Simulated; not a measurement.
**Bands by layer and vacuum level of the (100) face of ZnNi (8-atom slab)**

Wanted: the bands by layer, the work function or ionisation potential, and valence spectra of the (100) face of ZnNi (8-atom slab).

Main program and level: unnamed code; DFT, PBEsol, plane-wave PAW, default files, scalar-relativistic.

## 1. The starting structure

The cell holds 8 atoms: 4 Ni and 4 Zn. Its edges and angles: a = 2.754 Å, b = 3.214 Å, c = 23.640 Å, α = 90.0°, β = 90.0°, γ = 90.0°. It derives from ZnNi. How the cell was made: stoichiometric; faces unlike. Regions: L1, 1 atom (1 Ni); L2, 1 atom (1 Zn); L3, 1 atom (1 Ni); mid, 2 atoms (1 Zn and 1 Ni); rest, 3 atoms (2 Zn and 1 Ni). Vacuum lies along c.

As a file:

```cif
data_structure
_symmetry_space_group_name_H-M 'P 1'
_symmetry_Int_Tables_number 1
_cell_length_a 2.7542
_cell_length_b 3.2140
_cell_length_c 23.6396
_cell_angle_alpha 90.000
_cell_angle_beta 90.000
_cell_angle_gamma 90.000
_cell_volume 209.26
loop_
_atom_site_label
_atom_site_type_symbol
_atom_site_fract_x
_atom_site_fract_y
_atom_site_fract_z
_atom_site_occupancy
Ni1 Ni 0.00000 0.00000 0.68344 1
Zn2 Zn 0.50000 0.50000 0.63611 1
Ni3 Ni 0.00000 0.00000 0.57824 1
Zn4 Zn 0.50000 0.50000 0.52344 1
Ni5 Ni 0.00000 0.00000 0.46707 1
Zn6 Zn 0.50000 0.50000 0.41262 1
Ni7 Ni 0.00000 0.00000 0.35437 1
Zn8 Zn 0.50000 0.50000 0.29611 1
```

## 2. Layer-resolved bands, DOS and potential

The main run: bands along the zone's path, each state's share in the top and middle regions, the DOS and the planar potential.

input.yaml

```yaml
crystal:
  lattice:
    - [2.7541809127, 0.0, 0.0]
    - [0.0, 3.214, 0.0]
    - [0.0, 0.0, 23.6396331944]
  atoms:
    - { symbol: Ni, position: [1.0, 1.0, 0.6834371471], spin: 1.0 }
    - { symbol: Zn, position: [0.5, 0.5, 0.6361116391] }
    - { symbol: Ni, position: [1.0, 1.0, 0.578241771], spin: 1.0 }
    - { symbol: Zn, position: [0.5, 0.5, 0.5234385055] }
    - { symbol: Ni, position: [1.0, 1.0, 0.4670704527], spin: 1.0 }
    - { symbol: Zn, position: [0.5, 0.5, 0.412619808] }
    - { symbol: Ni, position: [1.0, 1.0, 0.354366347], spin: 1.0 }
    - { symbol: Zn, position: [0.5, 0.5, 0.296112886] }
magnetization:
  spin_polarized: true
kpoints:
  mp_grid: { grid: [14, 12, 1] }
scf:
  occupations: { method: fermi_dirac, width: 0.05 }
  n_extra_bands: 8
hamiltonian:
  xc: pbesol
  pseudopotentials: { kind: paw }
output:
  forces: true
  write_potential: true
  volumetric_format: []
  dos:
    projected: true
    de: 0.05
    e_range: [-30, 12]
    method: { smearing: { sigma: 0.15, scheme: gaussian } }
  eigenstates:
    kpoints:
      - [0.5, 0.0, 0.0]
      - [0.45833333, 0.0, 0.0]
      - [0.41666667, 0.0, 0.0]
      - [0.375, 0.0, 0.0]
      - [0.33333333, 0.0, 0.0]
      - [0.29166667, 0.0, 0.0]
      # [... 40 more points ...]
      - [0.5, 0.08333333, 0.0]
      - [0.5, 0.04166667, 0.0]
    e_range: [-8.0, 4.0]
    unfold:
      supercell_matrix: [[1, 0, 0], [0, 1, 0], [0, 0, 1]]
      layers:
        axis: 3
        edges: [0.126906, 0.383493, 0.413514, 0.566036, 0.607176, 0.852643]
efield:
  axis: 3
  dipole_correction: true
```

Started as:

```
dft run input.yaml --threads 8 --pin off --max-ram 20480MiB --backend cpu --events-out ev --progress --plain --runs-dir out
```

Numbers of over 12 decimals in the logs are rounded to 6 here.

Log:

```text
Warning: the band count 68 (scf.n_extra_bands) hosts the net moment |M| = 4.0000 μB (N_el = 120) but caps the reachable moment at 2·n_bands − N_el = 16.0000 μB, below the 75 bands that the automatic rule leaves for it — a moment growing past the seed, or the majority channel's smearing tail, pins there with fewer empty majority states than that count leaves; raise or omit scf.n_extra_bands unless the cap is intended
scf.n_extra_bands = 8 over 60 filled bands (N_el = 120.0): the run solves 68 bands
Engine: dft, aarch64-unknown-linux-gnu
Pseudopotentials: kind: paw
Pseudopotential: Ni, paw, valence charge 18, recommended cutoff 420 eV (normal), Ni.paw
Pseudopotential: Zn, paw, valence charge 12, recommended cutoff 420 eV (normal), Zn.paw
Functional definition: PBEsol
  exchange = pbesol_x
  correlation = pbesol_c
Crystal: 8 atoms, lattice volume = 209.257 Å³
Basis set: ecut = 420 eV, 4113 PW (Γ), exchange–correlation on 40×48×320 points (8 copies of the dense FFT grid, shifted against one another)
Bands: 68, of which v1, the nominal top of the filled ones, is band 60 counted from 1 (59 counted from 0)
Symmetry: 4 space group operations
k-points: 56 of 168
Non-local potential: Ni, projectors of the file, l = 0: 3, l = 1: 2, l = 2: 3, l = 3: 1
Non-local potential: Zn, projectors of the file, l = 0: 2, l = 1: 2, l = 2: 3, l = 3: 1
PAW form: soft (Blöchl's): semilocal exchange-correlation on the pseudo side does not see the compensation charge
PAW frozen core: Ni, regenerated for the run's functional, and the local potential with it (the file was generated under x = pbe(κ = 0.804, μ = 0.219515), c = pbe(β = 0.066725))
PAW frozen core: Zn, regenerated for the run's functional, and the local potential with it (the file was generated under x = pbe(κ = 0.804, μ = 0.219515), c = pbe(β = 0.066725))
PAW one-centre angular grid: Ni, 590 points (default); XC on 64 Gauss nodes
PAW one-centre angular grid: Zn, 590 points (default); XC on 64 Gauss nodes
Initial density: superposition of atomic densities (neutral atoms: chi_scale 0, normalization atom)
Starting moments: Σ|m| = 4 μB on 4 of 8 sites
Initial wavefunctions: pseudopotential atomic-orbital guess
Functional: x = pbesol(κ = 0.804, μ = 0.123457), c = pbesol(β = 0.046)
SCF iter   1: F=—  HF=-36336.905922 eV  |F-HF|=—  |Δ(HF+E_count)|=         —  Δρ=7.26e-2 (↑4.60e-2 ↓7.26e-2)  dr2=1.42e1  dr2_m=5.17e0  M=0.585 μB ∫|m|=0.885 μB  β_m=0.35  ethr=3.10e-3  p=-0.000 e·Å  D=-1.57e-7 V/Å  ΔV_dip=0.00 eV  dr2_dipole=1.80e0  V_vac-E_F(+/−)=6.18/6.18 eV  ⟨swp⟩=10.3  Hψ=41238  notcnv=0
Mixer restart at iter 1: flushing history
efield: sawtooth ramp at fractional position 0.9398 (placed from the atoms, in the widest stretch of the axis that holds none; the zero of the levels goes with the place), width 0.1000; the density the first Hamiltonian is built on has a dipole p = -0.000 e·Å; the dipole correction subtracts the counter field D = -1.57e-7 V/Å, which shifts the + side's vacuum level by +0.00 eV against the − side's; the planar-averaged density in the ramp window peaks in size at 5.1e-6 e/Å³
preconditioner: auto → LDOS  [metal: Δε(μ)=0.002 eV  Ē_g=6.604 eV  σ=0.050 eV  W_gap=0.01  n_scr=54 (ndim 8)  ℏωp=24.1 eV  f_vac=0.493  D(μ)=5.04/eV (n_scr^D=24)]
spin=Collinear: LDOS preconditioning applied to the charge; magnetization (m = ρ↑ − ρ↓) channel mixes plain (no charge-response kernel on spin).
SCF iter   2: F=—  HF=-36338.598366 eV  |F-HF|=—  |Δ(HF+E_count)|=    1.69e0  Δρ=4.72e-2 (↑2.80e-2 ↓4.72e-2)  dr2=2.53e0  dr2_m=2.57e0  M=0.451 μB ∫|m|=0.724 μB  β_m=0.46  ethr=3.10e-3  p=-0.057 e·Å  D=-4.92e-2 V/Å  ΔV_dip=1.16 eV  dr2_dipole=2.49e-1  V_vac-E_F(+/−)=5.70/4.53 eV  ⟨swp⟩=2.5  Hψ=15082  notcnv=0  defer=111
density mixer auto → msr1: a metal under ldos (density of states about μ 1.94 of a free-electron gas's, 54 screened modes)
SCF iter   3: F=—  HF=-36342.375385 eV  |F-HF|=—  |Δ(HF+E_count)|=    3.78e0  Δρ=1.98e-2 (↑1.98e-2 ↓1.75e-2)  dr2=6.29e-1  dr2_m=4.77e-1  M=0.233 μB ∫|m|=0.426 μB  β_m=0.47  ethr=2.11e-3  p=-0.082 e·Å  D=-7.13e-2 V/Å  ΔV_dip=1.68 eV  dr2_dipole=1.81e-2  V_vac-E_F(+/−)=5.06/3.37 eV  ⟨swp⟩=3.1  Hψ=15378  notcnv=0  defer=108
SCF iter   4: F=—  HF=-36342.992192 eV  |F-HF|=—  |Δ(HF+E_count)|=   6.17e-1  Δρ=9.94e-3 (↑5.05e-3 ↓9.94e-3)  dr2=1.90e-1  dr2_m=8.80e-2  M=0.103 μB ∫|m|=0.232 μB  β_m=0.64  ethr=5.24e-4  p=-0.078 e·Å  D=-6.75e-2 V/Å  ΔV_dip=1.59 eV  dr2_dipole=7.51e-2  V_vac-E_F(+/−)=4.81/3.22 eV  ⟨swp⟩=3.1  Hψ=15790  notcnv=0  defer=102
SCF iter   5: F=—  HF=-36343.256743 eV  |F-HF|=—  |Δ(HF+E_count)|=   2.65e-1  Δρ=6.49e-3 (↑6.49e-3 ↓4.61e-3)  dr2=1.56e-1  dr2_m=4.00e-3  M=0.027 μB ∫|m|=0.074 μB  β_m=0.54  ethr=1.59e-4  p=-0.048 e·Å  D=-4.17e-2 V/Å  ΔV_dip=0.99 eV  dr2_dipole=2.14e-3  V_vac-E_F(+/−)=4.59/3.60 eV  ⟨swp⟩=3.3  Hψ=17224  notcnv=0  defer=109
SCF iter   6: F=—  HF=-36343.216292 eV  |F-HF|=—  |Δ(HF+E_count)|=   4.05e-2  Δρ=1.23e-3 (↑1.19e-3 ↓1.23e-3)  dr2=8.42e-3  dr2_m=1.50e-3  M=0.019 μB ∫|m|=0.054 μB  β_m=0.63  ethr=1.30e-4  p=-0.045 e·Å  D=-3.92e-2 V/Å  ΔV_dip=0.93 eV  dr2_dipole=2.98e-5  V_vac-E_F(+/−)=4.54/3.61 eV  ⟨swp⟩=2.2  Hψ=12127  notcnv=0  defer=109
SCF iter   7: F=—  HF=-36343.216099 eV  |F-HF|=—  |Δ(HF+E_count)|=   1.93e-4  Δρ=7.82e-4 (↑5.34e-4 ↓7.82e-4)  dr2=9.04e-4  dr2_m=6.92e-4  M=0.012 μB ∫|m|=0.030 μB  β_m=0.68  ethr=7.01e-6  p=-0.045 e·Å  D=-3.87e-2 V/Å  ΔV_dip=0.92 eV  dr2_dipole=3.42e-4  V_vac-E_F(+/−)=4.48/3.56 eV  ⟨swp⟩=2.1  Hψ=13192  notcnv=0  defer=109
SCF iter   8: F=—  HF=-36343.216139 eV  |F-HF|=—  |Δ(HF+E_count)|=   4.00e-5  Δρ=4.65e-4 (↑4.65e-4 ↓3.29e-4)  dr2=5.72e-4  dr2_m=1.43e-4  M=0.007 μB ∫|m|=0.013 μB  β_m=0.65  ethr=7.53e-7  p=-0.042 e·Å  D=-3.66e-2 V/Å  ΔV_dip=0.87 eV  dr2_dipole=1.66e-4  V_vac-E_F(+/−)=4.43/3.56 eV  ⟨swp⟩=2.1  Hψ=13219  notcnv=0  defer=110
SCF iter   9: F=—  HF=-36343.216049 eV  |F-HF|=—  |Δ(HF+E_count)|=   9.00e-5  Δρ=2.16e-4 (↑1.61e-4 ↓2.16e-4)  dr2=1.16e-4  dr2_m=3.76e-5  M=0.004 μB ∫|m|=0.007 μB  β_m=0.82  ethr=4.77e-7  p=-0.041 e·Å  D=-3.57e-2 V/Å  ΔV_dip=0.84 eV  dr2_dipole=3.34e-5  V_vac-E_F(+/−)=4.41/3.56 eV  ⟨swp⟩=2.0  Hψ=13704  notcnv=0  defer=113
SCF iter  10: F=—  HF=-36343.216110 eV  |F-HF|=—  |Δ(HF+E_count)|=   6.18e-5  Δρ=1.11e-4 (↑1.11e-4 ↓9.24e-5)  dr2=6.31e-5  dr2_m=2.49e-6  M=0.002 μB ∫|m|=0.003 μB  β_m=0.71  ethr=9.63e-8  p=-0.040 e·Å  D=-3.47e-2 V/Å  ΔV_dip=0.82 eV  dr2_dipole=3.91e-8  V_vac-E_F(+/−)=4.39/3.57 eV  ⟨swp⟩=2.9  Hψ=15275  notcnv=0  defer=113
SCF iter  11: F=—  HF=-36343.216102 eV  |F-HF|=—  |Δ(HF+E_count)|=   7.91e-6  Δρ=5.01e-5 (↑3.98e-5 ↓5.01e-5)  dr2=9.42e-6  dr2_m=4.93e-7  M=0.001 μB ∫|m|=0.001 μB  β_m=0.60  ethr=5.26e-8  p=-0.040 e·Å  D=-3.45e-2 V/Å  ΔV_dip=0.81 eV  dr2_dipole=9.42e-8  V_vac-E_F(+/−)=4.39/3.57 eV  ⟨swp⟩=2.1  Hψ=12616  notcnv=0  defer=113
SCF iter  12: F=—  HF=-36343.216101 eV  |F-HF|=—  |Δ(HF+E_count)|=   1.08e-6  Δρ=1.46e-5 (↑1.46e-5 ↓1.37e-5)  dr2=5.47e-7  dr2_m=2.30e-7  M=0.001 μB ∫|m|=0.001 μB  β_m=0.70  ethr=7.85e-9  p=-0.040 e·Å  D=-3.44e-2 V/Å  ΔV_dip=0.81 eV  dr2_dipole=8.47e-8  V_vac-E_F(+/−)=4.39/3.57 eV  ⟨swp⟩=2.8  Hψ=13929  notcnv=0  defer=113
SCF iter  13: F=—  HF=-36343.216102 eV  |F-HF|=—  |Δ(HF+E_count)|=   5.59e-7  Δρ=7.44e-6 (↑7.44e-6 ↓7.22e-6)  dr2=2.29e-7  dr2_m=5.02e-8  M=0.000 μB ∫|m|=0.001 μB  β_m=0.71  ethr=4.56e-10  p=-0.040 e·Å  D=-3.44e-2 V/Å  ΔV_dip=0.81 eV  dr2_dipole=5.09e-8  V_vac-E_F(+/−)=4.39/3.57 eV  ⟨swp⟩=2.2  Hψ=12910  notcnv=0  defer=113
SCF iter  14: F=—  HF=-36343.216102 eV  |F-HF|=—  |Δ(HF+E_count)|=   1.69e-7  Δρ=5.56e-6 (↑4.60e-6 ↓5.56e-6)  dr2=1.09e-7  dr2_m=8.05e-9  M=0.000 μB ∫|m|=0.000 μB  β_m=0.62  ethr=1.91e-10  p=-0.040 e·Å  D=-3.44e-2 V/Å  ΔV_dip=0.81 eV  dr2_dipole=4.07e-9  V_vac-E_F(+/−)=4.39/3.57 eV  ⟨swp⟩=2.6  Hψ=15038  notcnv=0  defer=113
SCF iter  15: F=—  HF=-36343.216102 eV  |F-HF|=—  |Δ(HF+E_count)|=   8.00e-9  Δρ=1.88e-6 (↑1.88e-6 ↓1.66e-6)  dr2=1.00e-8  dr2_m=3.14e-9  M=0.000 μB ∫|m|=0.000 μB  β_m=0.61  ethr=9.05e-11  p=-0.040 e·Å  D=-3.44e-2 V/Å  ΔV_dip=0.81 eV  dr2_dipole=2.24e-9  V_vac-E_F(+/−)=4.39/3.57 eV  ⟨swp⟩=2.1  Hψ=12881  notcnv=0  defer=113
SCF iter  16: F=—  HF=-36343.216102 eV  |F-HF|=—  |Δ(HF+E_count)|=   2.91e-9  Δρ=1.08e-6 (↑9.48e-7 ↓1.08e-6)  dr2=4.02e-9  dr2_m=9.08e-10  M=0.000 μB ∫|m|=0.000 μB  β_m=0.62  ethr=8.35e-12  p=-0.040 e·Å  D=-3.44e-2 V/Å  ΔV_dip=0.81 eV  dr2_dipole=2.01e-10  V_vac-E_F(+/−)=4.39/3.57 eV  ⟨swp⟩=2.7  Hψ=14727  notcnv=0  defer=113
SCF iter  17: F=—  HF=-36343.216102 eV  |F-HF|=—  |Δ(HF+E_count)|=   4.27e-9  Δρ=7.15e-7 (↑7.14e-7 ↓7.15e-7)  dr2=3.32e-9  dr2_m=2.38e-10  M=0.000 μB ∫|m|=0.000 μB  β_m=0.60  ethr=3.35e-12  p=-0.040 e·Å  D=-3.44e-2 V/Å  ΔV_dip=0.81 eV  dr2_dipole=1.03e-9  V_vac-E_F(+/−)=4.39/3.57 eV  ⟨swp⟩=13.5  Hψ=63474  notcnv=0
SCF iter  18: F=-36343.216102 eV  HF=-36343.216102 eV  |F-HF|=8.44e-10  |Δ(HF+E_count)|=   1.09e-9  Δρ=4.57e-7 (↑4.21e-7 ↓4.57e-7)  dr2=1.42e-9  dr2_m=4.68e-11  M=0.000 μB ∫|m|=0.000 μB  ethr=2.77e-12  p=-0.040 e·Å  D=-3.44e-2 V/Å  ΔV_dip=0.81 eV  dr2_dipole=5.57e-13  V_vac-E_F(+/−)=4.39/3.57 eV  ⟨swp⟩=8.7  Hψ=52720  notcnv=0
SCF 1 converged in 18 iterations: F = -36343.216102 eV  dr2 = 1.42e-9
  greatest PAW one-centre occupation: 1.002 electrons in one spin orbital (limit 2), on the Ni atom at site 0 (counted from 0), in its partial waves of l = 1
WARN: the starting moments were not kept: the SCF closed with an absolute magnetisation of 1.9e-5 μB, where they sum to 4 μB in size (4 sites). That is at most 0.1 of that sum. Measured as dr2_m measures the in/out step, that magnetisation stands 1.0e-10 eV from none, at or under the dr2_threshold of 1.0e-7 eV: it is no larger than a step whose dr2_m would equal this threshold. The system may hold no moment; this SCF [...]
WARN: The output density's exchange-correlation potential varies sharply where the density is thin. Do not read a vacuum level from v_tot or v_xc, or from such a field of the output density. On a cell that repeats whose density bears no net charge and no dipole along the vacuum's axis use v_es (v_loc + v_h of the components); under efield.dipole_correction with no amplitude use v_es + v_field, which holds any externa [...]
NSCF: frozen V_eff on 48 k-points
efield: sawtooth ramp at fractional position 0.9398 (kept from the solve that this one continues, or follows in the run), width 0.1000; the density the first Hamiltonian is built on has a dipole p = -0.040 e·Å; the dipole correction subtracts the counter field D = -3.44e-2 V/Å, which shifts the + side's vacuum level by +0.81 eV against the − side's; the planar-averaged density in the ramp window peaks in size at 5.5e-6 e/Å³
SCF converged after 18 iterations
Magnetization: 0.0000 μB (60.0000 up, 60.0000 down)
Absolute magnetization: 0.0000 μB (∫|ρ↑−ρ↓|, with the PAW one-centre terms)
Spin contamination: 0.0000 ħ² per cell (⟨S²⟩ above its minimum at these occupations)
Per-site moments (μB) at R_I (Å): [(4.484953763586796e-6, 0.987457), (-2.4001288117727326e-7, 0.987457), (2.308271132945792e-6, 1.023567), (-1.9269011280554328e-7, 1.023567), (7.96988016274718e-7, 1.021776), (-1.4841445953645566e-7, 1.021776), (1.3388120109548314e-6, 1.041528), (-1.3483745322351562e-7, 1.041528)]
Free energy (F): -36343.216102 eV
Harris-Foulkes:  -36343.216102 eV  (|F-HF|=8.44e-10)
Internal energy: -36343.186142 eV  (E = F + TS)
E sigma→0 (E₀):  -36343.201122 eV
Entropy (-TS):   -0.029960 eV (-3.745 meV/atom)
Fermi energy:    4.755976 eV
Dipole field:    D = -0.034419 V/Å  (p = -0.039803 e·Å, saw-weighted, corrected)
Work function:   Φ+ = 4.3861 eV   Φ− = 3.5725 eV
Levels:          The Fermi level and band energies are counted from a zero that moves with the ramp; work functions are not
--- Per-component energies (eV) ---
  E_band       = -2154.814659
  E_kinetic    = 1666.360057
  E_local      = -201132.779034  (includes V_loc(G=0)·N_el)
  E_nonlocal   = 5013.819582
  E_hartree    = 98318.802908
  E_xc         = -882.237779
  E_vxc        = -649.122864  (∫ρ·V_xc dr)
  E_paw        = -13549.139793  (= ΣΔE_a)
  E_vpaw       = -3691.637564  (= ΣTr[D̂ρ^β])
  E_aug_tail   = 0.000578  (compensation charges beyond the density's cutoff)
  E_efield     = 0.000685  (sawtooth field / dipole correction)
  E_vefield    = 0.930940  (∫n·V_field dr)
  E_ewald      = 74218.008079
  E_core_change = 3.978575  (= ΣΔE_core)
  E_smearing   = -0.029960  (= −TS)
  E_closure    = -0.000000  (closes the sum)
  Σ components = -36343.216102   (vs F -36343.216102, Δ=0.00e0)
--- Forces (eV/Å), atoms counted from 1 ---
  atom   1  Ni     0.00000000     0.00000000     0.01106620
  atom   2  Zn     0.00000000     0.00000000    -0.00511656
  atom   3  Ni     0.00000000     0.00000000     0.01849661
  atom   4  Zn     0.00000000     0.00000000    -0.02789686
  atom   5  Ni     0.00000000     0.00000000    -0.01305331
  atom   6  Zn     0.00000000     0.00000000    -0.34274150
  atom   7  Ni     0.00000000     0.00000000    -0.36610068
  atom   8  Zn     0.00000000     0.00000000     0.72535025
  max |Σ_I F_I| component: 4.15e-6 eV/Å
--- Band table (eV; the first three rows and the last of 112) ---
  k-point 0 ↑: bands = [... 56 lower, 3.8538, 4.0324, 4.3014, 4.3153, 4.5361, 5.1654, 6.8970, 8.3864, ... 4 higher]
  k-point 1 ↑: bands = [... 56 lower, 3.8720, 3.9965, 4.2838, 4.3219, 4.6001, 5.2093, 6.9649, 8.0029, ... 4 higher]
  k-point 2 ↑: bands = [... 56 lower, 3.8931, 3.9130, 4.2441, 4.3326, 4.7391, 5.3449, 6.5818, 7.0944, ... 4 higher]
  k-point 55 ↓: bands = [... 56 lower, 4.4176, 4.6044, 5.3330, 5.5932, 6.8791, 7.2548, 7.5016, 7.8270, ... 4 higher]
```

The job ended after 96 s (8 threads of Arm Neoverse V1, shared host; peak memory 1.6 GiB).

Numbers from this step:

* free energy: -36343.2161 eV
* energy at zero smearing: -36343.2011 eV
* smearing term TS: 0.02996 eV
* Fermi energy: 4.756 eV
* symmetry operations: 4
* zero of energy: Fermi level
* share of occupied states in no projected shell: 0.0293 of the occupied states in the window
* DOS at the Fermi level: 3.564 states/eV/cell
* work function, upper face: 4.386 eV
* work function, lower face: 3.572 eV

A(k,E), total, spin up over k along the path and E. Zero: Fermi level.

Ten even steps from '0' (0.1 eV⁻¹) to '9' (18.5 eV⁻¹), each cell a mean:
```
000000000000000000000222000000
000000000000000000000111000000
000000000100000000000010000000
000000000000000000010001000000
001000000000000000100000101000
010000000001100001100010011100
210000000001110001111111112222
110001111111222222222222222211
333223333333345554444443333233
566555444445566643332222223445
334554333333332333332222223333
223334444443222222222222233322
111100000112210000012223221111
110000000001100011122222221111
100000000000011111111111122211
100000000000010011101000011111
000000000000001111110000000000
000000000000001111100000000000
010000000000111110000000000000
223223333333333322233444322222
788999888888887788986666678887
665556555555555566566666666666
```
Columns: k along the path (Å⁻¹) from 0 to 4.24 (not evenly spaced); rows upwards: E (eV) from -7.7 to 3.7.

A(k,E), total, spin dn over k along the path and E. Zero: Fermi level.

Ten even steps from '_' (0.1 eV⁻¹) to '@' (18.5 eV⁻¹), each cell a mean:
```
__________________________________________::::::____________
__________________________________________......____________
__________________..________________________..______________
______________________________________..______..____________
____..______________________________..__________..__..______
__..__________________....________....______..____......____
::..__________________......______..................::::::::
....______..............::::::::::::::::::::::::::::::::....
------::::----------------==++++++============--------::----
++****++++++==========++++******==------::::::::::::--====++
----==++++==----------------::----------::::::::::::--------
::::------============--::::::::::::::::::::::::::------::::
........__________....::::..__________..::::::--::::........
....__________________....______......::::::::::::::........
..________________________........................::::::....
..________________________..____......__..________..........
____________________________............____________________
____________________________..........______________________
__..____________________..........__________________________
::::--::::----------------------::::::----======--::::::::::
##%%%%@@@@@@%%%%%%%%%%%%%%%%####%%%%@@%%**********##%%%%%%##
****++++++**++++++++++++++++++++****++**********************
```
Columns: k along the path (Å⁻¹) from 0 to 4.24 (not evenly spaced); rows upwards: E (eV) from -7.7 to 3.7.

(Continued in part 2 of 2.)

[Logs are printed without paths, hosts, clocks, repeated set-up lines and the standing remarks that a program may print on its own settings, such as how far it seeks lower states.]

[Hosts, paths, dates, database ids (printed as entryN), source tags and the programs' standing remarks are cut or masked in the printed files.]

[Maps of the electrostatic potential energy from the program leave out the sawtooth potential of an applied field or a dipole correction, so their vacuum need not be flat; work functions include it.]
